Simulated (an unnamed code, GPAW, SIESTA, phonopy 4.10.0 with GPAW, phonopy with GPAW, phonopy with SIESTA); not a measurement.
**BAs (F-43m): modes at Γ in several programs**

Aim: the zone-centre modes of BAs (F-43m) from the forces on displaced atoms, in more than one program.

Method: DFT LDA, scalar-relativistic, plane waves, GPAW PAW setups (first level), in GPAW 26.7.0.

**1. The structure**

It takes space group F-43m (No. 216, cubic). The conventional cell has a = 4.777 Å, b = 4.777 Å, c = 4.777 Å, α = 90.00°, β = 90.00°, γ = 90.00°. Nearest to B lie 4 As at 2.07 Å. Nearest to As lie 4 B at 2.07 Å. Farther neighbours are not listed.

Coordinates:

```cif
data_structure
_symmetry_space_group_name_H-M 'P 1'
_symmetry_Int_Tables_number 1
_cell_length_a 3.3778
_cell_length_b 3.3778
_cell_length_c 3.3778
_cell_angle_alpha 60.000
_cell_angle_beta 60.000
_cell_angle_gamma 60.000
_cell_volume 27.25
loop_
_atom_site_label
_atom_site_type_symbol
_atom_site_fract_x
_atom_site_fract_y
_atom_site_fract_z
_atom_site_occupancy
B1 B 0.00000 0.00000 0.00000 1
As2 As 0.25000 0.25000 0.25000 1
```

**2. A first look**

A cheap run with smearing and empty bands tells whether the crystal has a gap, which sets the smearing width and the k meshes later on.

This step: DFT LDA, scalar-relativistic, plane waves, PAW (unnamed code).

Contents of input.yaml:

```yaml
crystal:
  lattice:
    - [0.0, 2.3885, 2.3885]
    - [2.3885, 0.0, 2.3885]
    - [2.3885, 2.3885, 0.0]
  atoms:
    - { symbol: B, position: [0.0, 0.0, 0.0] }
    - { symbol: As, position: [0.25, 0.25, 0.25] }
kpoints:
  mp_grid: { grid: [6, 6, 6] }
hamiltonian:
  xc: lda
scf:
  occupations: { method: gaussian, width: 0.1 }
output:
  forces: true
  stress: true
  eigenvalues: true
```

Run with:

```bash
$ dft run input.yaml --threads 4 --pin off --max-ram 9216MiB --backend cpu --events-out ev --progress --plain --runs-dir out
```

Numbers of over 12 decimals in the logs are rounded to 6 here.

Output:

```text
Engine: dft, x86_64-unknown-linux-gnu
Pseudopotentials: kind: paw
Pseudopotential: B, paw, valence charge 3, recommended cutoff 420 eV (normal), B.paw
Pseudopotential: As, paw, valence charge 15, recommended cutoff 420 eV (normal), As.paw
Functional definition: SPW92
  exchange = slater_x
  correlation = pw_c
Crystal: 2 atoms, lattice volume = 27.252 Å³
Basis set: ecut = 420 eV, 531 PW (Γ)
Bands: 13, of which v1, the nominal top of the filled ones, is band 9 counted from 1 (8 counted from 0)
Symmetry: 24 space group operations
Space group: F-43m (ITA 216), of the structure as read, at distance tolerance 3.0e-5 Å
k-points: 16 of 216 (time reversal used)
Non-local potential: B, projectors of the file, l = 0: 2, l = 1: 2, l = 2: 1
Non-local potential: As, projectors of the file, l = 0: 2, l = 1: 2, l = 2: 3, l = 3: 1
PAW form: soft (Blöchl's): semilocal exchange-correlation on the pseudo side does not see the compensation charge
[...]
E_ewald      = -1725.774997
  E_core_change = 2.121064  (= ΣΔE_core)
  E_smearing   = -0.000000  (= −TS)
  E_closure    = 0.000000  (closes the sum)
  Σ components = -4923.500317   (vs F -4923.500317, Δ=0.00e0)
--- Forces (eV/Å), atoms counted from 1 ---
  atom   1  B      0.00000000    -0.00000000    -0.00000000
  atom   2  As     0.00000000    -0.00000000     0.00000000
  max |Σ_I F_I| component: 5.94e-16 eV/Å
--- Stress (GPa, compression-positive) ---
       -3.895576       0.000000      -0.000000
       -0.000000      -3.895576       0.000000
       -0.000000       0.000000      -3.895576
  P = ⅓ Tr σ = -3.8956 GPa (-38.956 kbar)
--- Band table (eV; the first three rows and the last of 16) ---
  k-point 0: bands = [... 5 lower, -4.5470, 10.8467, 10.8467, 10.8467, 14.0971, 14.0971, 14.0971, 15.4934]
  k-point 1: bands = [... 5 lower, -4.0959, 7.8988, 10.1668, 10.1668, 14.1066, 14.9811, 14.9811, 17.4417]
  k-point 2: bands = [... 5 lower, -2.8369, 4.1309, 9.3357, 9.3357, 13.6827, 15.6504, 15.6504, 19.4008]
  k-point 15: bands = [... 5 lower, -0.3135, 2.7696, 5.6916, 5.8847, 14.6011, 14.7455, 19.4649, 19.6312]
[key lines of the parts left out:]
SCF converged after 6 iterations
Free energy (F): -4923.500317 eV
Fermi energy:    11.457807 eV
```

Wall time 1 s (4 threads of Intel Xeon 6975P-C (Granite Rapids), shared host); peak memory 0.33 GiB.

Worked out from the results:

* pressure: -3.896 GPa
* gap on the k-mesh: 1.228 eV
* volume per atom: 13.63 Å³

A gap of 1.2 eV opens on this mesh, so the crystal is taken as an insulator; the start stands at -3.9 GPa.

**3. Relaxing the cell, GPAW LDA**

A level has its own equilibrium cell, which is sought here; levels that aren't relaxed below take the first one's cell. Plane waves don't move with the atoms and converge with the cutoff; the PAW setups add fixed atomic parts.

This step: DFT LDA, scalar-relativistic, plane waves, GPAW PAW setups (GPAW 26.7.0).

Contents of relax.py:

```python
import os
import numpy as np
from ase.io import read, write
from gpaw import GPAW, PW, FermiDirac
from ase.constraints import FixSymmetry
from ase.optimize import BFGS
from ase.filters import FrechetCellFilter

def calculator(label):
    return GPAW(mode=PW(850), xc='LDA', kpts={'size': (10, 10, 10), 'gamma': True}, occupations=FermiDirac(0.01),
                convergence={'forces': 1e-4, 'density': 1e-7}, maxiter=200, txt=label + '.txt')

atoms = read('POSCAR')
atoms.set_constraint(FixSymmetry(atoms, symprec=1e-3))
atoms.calc = calculator('relax')
opt = BFGS(FrechetCellFilter(atoms), trajectory='relax.traj')
if not opt.run(fmax=0.002, steps=80):
    raise RuntimeError('relaxation not converged')
print('cell', atoms.cell.cellpar().round(4), 'volume per atom', round(atoms.get_volume() / len(atoms), 4))
```

Contents of POSCAR:

```
B  As
 1.0000000000000000
     0.0000000000000000    2.3885000000000001    2.3885000000000001
     2.3885000000000001    0.0000000000000000    2.3885000000000001
     2.3885000000000001    2.3885000000000001    0.0000000000000000
 B   As 
   1   1
Direct
  0.0000000000000000  0.0000000000000000 -0.0000000000000000
  0.2500000000000000  0.2500000000000000  0.2500000000000000
```

Run with:

```bash
$ mpirun -n 4 gpaw python relax.py
```

Output:

```text
[clock times left out]
Step          Energy          fmax
BFGS:    0      -12.930324        0.292394
BFGS:    1      -12.933421        0.218576
BFGS:    2      -12.937091        0.005915
BFGS:    3      -12.937095        0.000119
cell [ 3.3506  3.3506  3.3506 60.     60.     60.    ] volume per atom 13.2987
cell [ 3.3506  3.3506  3.3506 60.     60.     60.    ] volume per atom 13.2987
cell [ 3.3506  3.3506  3.3506 60.     60.     60.    ] volume per atom 13.2987
cell [ 3.3506  3.3506  3.3506 60.     60.     60.    ] volume per atom 13.2987
```

The steps of the relaxation:

```
step  energy less that of the first step (eV)  volume (Å³)
   1                                   0.0000        27.25
   2                                  -0.0031        27.08
   3                                  -0.0068        26.58
   4                                  -0.0068        26.60
```

```
conventional cell, symmetrised  before  after  change
                         a (Å)   4.777  4.738  -0.8 %
                         b (Å)   4.777  4.738  -0.8 %
                         c (Å)   4.777  4.738  -0.8 %
              volume (Å³/atom)   13.63  13.30  -2.4 %
```

The relaxed structure:

```xyz
2
Lattice="0.0000 2.3692 2.3692 2.3692 0.0000 2.3692 2.3692 2.3692 0.0000" Properties=species:S:1:pos:R:3 pbc="T T T"
B     0.0000    0.0000    0.0000
As    1.1846    1.1846    1.1846
```

Numbers from this step:

```yaml
volume_per_atom: 13.30 Å³
```

The cutoff is raised for this step, since the stress converges more slowly than the forces and a low one would shrink the cell.

**4. Forces on displaced atoms, GPAW LDA (own cell)**

At the zone centre all cells move alike, so single atoms of the unit cell are moved, by 0.02 Å along the few directions that symmetry leaves unlike.

Contents of forces.py:

```python
import os
import numpy as np
from ase.io import read, write
from gpaw import GPAW, PW, FermiDirac
from glob import glob
from ase.parallel import parprint, world

def calculator(label):
    return GPAW(mode=PW(600), xc='LDA', kpts={'size': (10, 10, 10), 'gamma': True}, occupations=FermiDirac(0.01),
                convergence={'forces': 1e-4, 'density': 1e-7}, maxiter=200, txt=label + '.txt')

forces = []
for name in sorted(glob('POSCAR-*')):
    atoms = read(name, format='vasp')
    atoms.calc = calculator(name.replace('POSCAR', 'disp'))
    forces.append(atoms.get_forces())
    parprint(name, 'energy', round(atoms.get_potential_energy(), 6), 'eV  largest force', round(float(abs(forces[-1]).max()), 5), 'eV/A', flush=True)
if world.rank == 0:
    np.save('forces.npy', np.array(forces))
```

Contents of POSCAR:

```
B  As
 1.0000000000000000
     0.0000000000000000    2.3692082999999999    2.3692082999999999
     2.3692082999999999    0.0000000000000000    2.3692082999999999
     2.3692082999999999    2.3692082999999999    0.0000000000000000
 B   As 
   1   1
Direct
  0.0000000000000000  0.0000000000000000 -0.0000000000000000
  0.2500000000000000  0.2500000000000000  0.2500000000000000
```

Contents of displace.py:

```python
import phonopy
from phonopy.interface.calculator import read_crystal_structure, write_supercells_with_displacements

cell, info = read_crystal_structure('POSCAR', interface_mode='vasp')
ph = phonopy.Phonopy(cell, supercell_matrix=[1, 1, 1], primitive_matrix='P')
ph.generate_displacements(distance=0.02)
write_supercells_with_displacements('vasp', ph.supercell, ph.supercells_with_displacements)
ph.save('phonopy_disp.yaml')
print(len(ph.supercells_with_displacements), 'displaced supercells of', len(ph.supercell), 'atoms')
```

Run with:

```bash
$ python displace.py
$ mpirun -n 4 gpaw python forces.py
```

Output:

```text
POSCAR-001 energy -12.923793 eV  largest force 0.24371 eV/A
POSCAR-002 energy -12.923793 eV  largest force 0.24371 eV/A
```

Numbers from this step:

- net force left over, by displaced cell: 0, 0 eV/Å

The largest force component is 0.24 eV/Å. The forces are taken at 600 eV, well under the cutoff of the relaxation, so they carry a larger basis error.

**5. Force constants by phonopy, GPAW LDA (own cell)**

Forces over shifts give the constants, symmetry fills in the rest, and the drift of the forces is removed so that the acoustic modes vanish at Γ.

Contents of phonons.py:

```python
import numpy as np
import phonopy

ph = phonopy.load('phonopy_disp.yaml', produce_fc=False, is_nac=False)
f = np.load('forces.npy')
ph.forces = f - f.mean(axis=1, keepdims=True)
ph.produce_force_constants()
ph.symmetrize_force_constants()
ph.run_qpoints([[0, 0, 0]])
print('THz', np.round(ph.qpoints.frequencies[0], 3))
ph.set_irreps([0, 0, 0], degeneracy_tolerance=0.05)
ph.show_irreps()
```

Run with:

```bash
$ python phonons.py
```

Output:

```text
THz [-0.    -0.     0.    21.114 21.114 21.114]

-------------------------------
  Irreducible representations
-------------------------------
q-point: [0. 0. 0.]
Point group: -43m
Point group at q-point: -43m

Original rotation matrices:

     1         2         3         4         5         6
 --------  --------  --------  --------  --------  --------
  1  0  0   0  1  0   0  0  1  -1 -1 -1  -1 -1 -1   1  0  0
  0  1  0   0  0  1  -1 -1 -1   1  0  0   0  0  1  -1 -1 -1
  0  0  1  -1 -1 -1   1  0  0   0  1  0   0  1  0   0  0  1

     7         8         9        10        11        12
 --------  --------  --------  --------  --------  --------
  0  1  0   0  0  1  -1 -1 -1   1  0  0   0  1  0   0  0  1
  1  0  0   0  1  0   1  0  0   0  1  0   0  0  1  -1 -1 -1
 -1 -1 -1   1  0  0   0  0  1  -1 -1 -1   1  0  0   0  1  0

    13        14        15        16        17        18
 --------  --------  --------  --------  --------  --------
  1  0  0   0  1  0   0  0  1  -1 -1 -1   0  1  0   0  0  1
 -1 -1 -1   1  0  0   0  1  0   0  0  1  -1 -1 -1   1  0  0
  0  1  0   0  0  1  -1 -1 -1   1  0  0   0  0  1  -1 -1 -1

    19        20        21        22        23        24
 --------  --------  --------  --------  --------  --------
 -1 -1 -1   1  0  0   0  0  1  -1 -1 -1   1  0  0   0  1  0
  0  1  0   0  0  1   1  0  0   0  1  0   0  0  1  -1 -1 -1
  1  0  0   0  1  0   0  1  0   0  0  1  -1 -1 -1   1  0  0

Transformation matrix:

 0.000  0.500  0.500
-0.500 -0.500  0.000
 0.500  0.000  0.500

Rotation matrices after transformation matrix:

     E        S4        C2        S4        C2        sgd
 --------  --------  --------  --------  --------  --------
  1  0  0   0  1  0  -1  0  0   0 -1  0   1  0  0   0  1  0
  0  1  0  -1  0  0   0 -1  0   1  0  0   0 -1  0   1  0  0
  0  0  1   0  0 -1   0  0  1   0  0 -1   0  0 -1   0  0  1

    C2        sgd       C3        sgd       C3        S4
 --------  --------  --------  --------  --------  --------
 -1  0  0   0 -1  0   0  0  1   0  0 -1   0  0  1   0  0 -1
  0  1  0  -1  0  0   1  0  0   0  1  0  -1  0  0   0 -1  0
  0  0 -1   0  0  1   0  1  0  -1  0  0   0 -1  0   1  0  0

    C3        sgd       C3        S4        C3        S4
 --------  --------  --------  --------  --------  --------
  0  0 -1   0  0  1   0  0 -1   0  0  1   0  1  0  -1  0  0
  1  0  0   0  1  0  -1  0  0   0 -1  0   0  0  1   0  0 -1
  0 -1  0   1  0  0   0  1  0  -1  0  0   1  0  0   0  1  0

    C3        sgd       C3        sgd       C3        S4
 --------  --------  --------  --------  --------  --------
  0 -1  0   1  0  0   0 -1  0   1  0  0   0  1  0  -1  0  0
  0  0  1   0  0 -1   0  0 -1   0  0  1   0  0 -1   0  0  1
 -1  0  0   0 -1  0   1  0  0   0  1  0  -1  0  0   0 -1  0

Character table:

  1 (   0.000): T2
    ( 3,   0.0) ( 1, 180.0) ( 1, 180.0) ( 1, 180.0) ( 1, 180.0) ( 1,   0.0)
    ( 1, 180.0) ( 1,   0.0) ( 0,   0.0) ( 1,   0.0) ( 0,   0.0) ( 1, 180.0)
    ( 0,   0.0) ( 1,   0.0) ( 0,   0.0) ( 1, 180.0) ( 0,   0.0) ( 1, 180.0)
    ( 0,   0.0) ( 1,   0.0) ( 0,   0.0) ( 1,   0.0) ( 0,   0.0) ( 1, 180.0)

  4 (  21.114): T2
    ( 3,   0.0) ( 1, 180.0) ( 1, 180.0) ( 1, 180.0) ( 1, 180.0) ( 1,   0.0)
    ( 1, 180.0) ( 1,   0.0) ( 0,   0.0) ( 1,   0.0) ( 0,   0.0) ( 1, 180.0)
    ( 0,   0.0) ( 1,   0.0) ( 0,   0.0) ( 1, 180.0) ( 0,   0.0) ( 1, 180.0)
    ( 0,   0.0) ( 1,   0.0) ( 0,   0.0) ( 1,   0.0) ( 0,   0.0) ( 1, 180.0)
```

Worked out from the results:

```yaml
highest_optical_zone_centre_mode_no_lo_to_term: 704.3 cm⁻¹
lowest_optical_zone_centre_mode: 704.3 cm⁻¹
```

No LO-TO term; unit eigenvectors of the mass-weighted matrix. The modes at Γ (shares of kinetic energy by element, %):

```
mode  frequency (cm⁻¹)  symmetry  B %  As %
   1               0.0        T2   13    87
   2               0.0        T2   13    87
   3               0.0        T2   13    87
   4             704.3        T2   87    13
   5             704.3        T2   87    13
   6             704.3        T2   87    13
```

Displacements in mode 6 (704.3 cm⁻¹), the largest set to 1:
```
B1   0.00  1.00  0.00
As2  0.00 -0.14  0.00
```

The lowest optical mode at Γ lies at 704 cm⁻¹.

**6. Relaxing the cell, SIESTA LDA DZP**

A level has its own equilibrium cell, which is sought here; levels that aren't relaxed below take the first one's cell. Strictly confined atomic orbitals (DZP) keep the basis small; forces then carry an error of the basis and a ripple from the real-space grid.

This step: DFT LDA, numerical atomic orbitals (DZP), PseudoDojo norm-conserving pseudopotentials converted to PSML (SIESTA 5.4.2).

Contents of relax.py:

```python
import os
import numpy as np
from ase.io import read, write
from ase.units import Rydberg
from ase.calculators.siesta import Siesta
from ase.calculators.siesta.parameters import Species
from ase.constraints import FixSymmetry
from ase.optimize import BFGS
from ase.filters import FrechetCellFilter

def calculator(label):
    return Siesta(label='siesta', directory=label, command='mpirun -n 4 siesta < PREFIX.fdf > PREFIX.out', xc='PW92', basis_set='DZP',
                  energy_shift=0.005 * Rydberg, mesh_cutoff=800 * Rydberg, spin='non-polarized', pseudo_path=os.path.abspath('pseudo'), symlink_pseudos=True,
                  species=[Species(symbol=e, basis_set='DZP', pseudopotential=e + '.psml') for e in ['B', 'As']],
                  fdf_arguments={'kgrid.MonkhorstPack': ['10 0 0 0.0', '0 10 0 0.0', '0 0 10 0.0'], 'SCF.DM.Tolerance': 1e-6, 'MaxSCFIterations': 200, 'SCF.MustConverge': True,
                                 'ElectronicTemperature': '0.01 eV', 'SCF.Mixer.Weight': 0.2, 'SCF.Mixer.History': 8, 'Diag.ParallelOverK': True,
                                 'Grid.CellSampling': ['0.5 0.5 0.0', '0.5 0.0 0.5', '0.0 0.5 0.5']})

atoms = read('POSCAR')
atoms.set_constraint(FixSymmetry(atoms, symprec=1e-3))
atoms.calc = calculator('relax')
opt = BFGS(FrechetCellFilter(atoms), trajectory='relax.traj')
if not opt.run(fmax=0.002, steps=80):
    raise RuntimeError('relaxation not converged')
print('cell', atoms.cell.cellpar().round(4), 'volume per atom', round(atoms.get_volume() / len(atoms), 4))
```

POSCAR is that of step 4.

Run with:

```bash
$ python relax.py
```

Output:

```text
[clock times left out]
Step          Energy          fmax
BFGS:    0    -2963.355603        0.280970
BFGS:    1    -2963.358533        0.206341
BFGS:    2    -2963.361878        0.002634
BFGS:    3    -2963.361879        0.000076
cell [ 3.3757  3.3757  3.3757 60.     60.     60.    ] volume per atom 13.6008
```

Hardware: 4 MPI ranks.

The steps of the relaxation:

```
step  energy less that of the first step (eV)  largest force (eV/Å)  volume (Å³)
   1                                   0.0000                0.0003        26.60
   2                                  -0.0029                0.0001        26.76
   3                                  -0.0063                0.0003        27.21
   4                                  -0.0063                0.0003        27.20
```

```
conventional cell, symmetrised  before  after  change
                         a (Å)   4.738  4.774  +0.8 %
                         b (Å)   4.738  4.774  +0.8 %
                         c (Å)   4.738  4.774  +0.8 %
              volume (Å³/atom)   13.30  13.60  +2.3 %
```

Final coordinates:

```
B As
1.0
     0.00000    2.38701    2.38701
     2.38701    0.00000    2.38701
     2.38701    2.38701    0.00000
B As
1 1
Direct
  0.00000 0.00000 0.00000
  0.25000 0.25000 0.25000
```

Numbers from this step:

| Item | Value |
| --- | --- |
| volume per atom | 13.60 Å³ |

Its volume is 2.3 % above that of the first level.

**7. Displaced cells, SIESTA LDA DZP (own cell)**

Contents of forces.py:

```python
import os
import numpy as np
from ase.io import read, write
from ase.units import Rydberg
from ase.calculators.siesta import Siesta
from ase.calculators.siesta.parameters import Species
from glob import glob

def calculator(label):
    return Siesta(label='siesta', directory=label, command='mpirun -n 4 siesta < PREFIX.fdf > PREFIX.out', xc='PW92', basis_set='DZP',
                  energy_shift=0.005 * Rydberg, mesh_cutoff=800 * Rydberg, spin='non-polarized', pseudo_path=os.path.abspath('pseudo'), symlink_pseudos=True,
                  species=[Species(symbol=e, basis_set='DZP', pseudopotential=e + '.psml') for e in ['B', 'As']],
                  fdf_arguments={'kgrid.MonkhorstPack': ['10 0 0 0.0', '0 10 0 0.0', '0 0 10 0.0'], 'SCF.DM.Tolerance': 1e-6, 'MaxSCFIterations': 200, 'SCF.MustConverge': True,
                                 'ElectronicTemperature': '0.01 eV', 'SCF.Mixer.Weight': 0.2, 'SCF.Mixer.History': 8, 'Diag.ParallelOverK': True,
                                 'Grid.CellSampling': ['0.5 0.5 0.0', '0.5 0.0 0.5', '0.0 0.5 0.5']})

forces = []
for name in sorted(glob('POSCAR-*')):
    atoms = read(name, format='vasp')
    atoms.calc = calculator(name.replace('POSCAR', 'disp'))
    forces.append(atoms.get_forces())
    print(name, 'energy', round(atoms.get_potential_energy(), 6), 'eV  largest force', round(float(abs(forces[-1]).max()), 5), 'eV/A', flush=True)
np.save('forces.npy', np.array(forces))
```

Contents of POSCAR:

```
B  As
 1.0000000000000000
     0.0000000000000000    2.3870106000000000    2.3870106000000004
     2.3870106000000000    0.0000000000000000    2.3870106000000004
     2.3870106000000000    2.3870106000000000    0.0000000000000000
 B   As 
   1   1
Direct
  0.0000000000000000 -0.0000000000000000  0.0000000000000000
  0.2500000000000000  0.2500000000000000  0.2500000000000000
```

displace.py is that of step 4.

Run with:

```bash
$ python displace.py
$ python forces.py
```

Output:

```text
POSCAR-001 energy -2963.358475 eV  largest force 0.24097 eV/A
POSCAR-002 energy -2963.358465 eV  largest force 0.24109 eV/A
```

Hardware: 4 MPI ranks.

Worked out from the results:

```
net force left over, by displaced cell : 1.60e-4, 2.60e-4 eV/Å
```

The largest force component is 0.24 eV/Å.

(Continued in part 2 of 2.)

[Host names and launcher messages were left out of these logs when they were recorded.]

[Logs are printed without paths, hosts, clocks, repeated set-up lines and the standing remarks that a program may print on its own settings, such as how far it seeks lower states.]

[Hosts, paths, dates, database ids (printed as entryN), source tags and the programs' standing remarks are cut or masked in the printed files.]
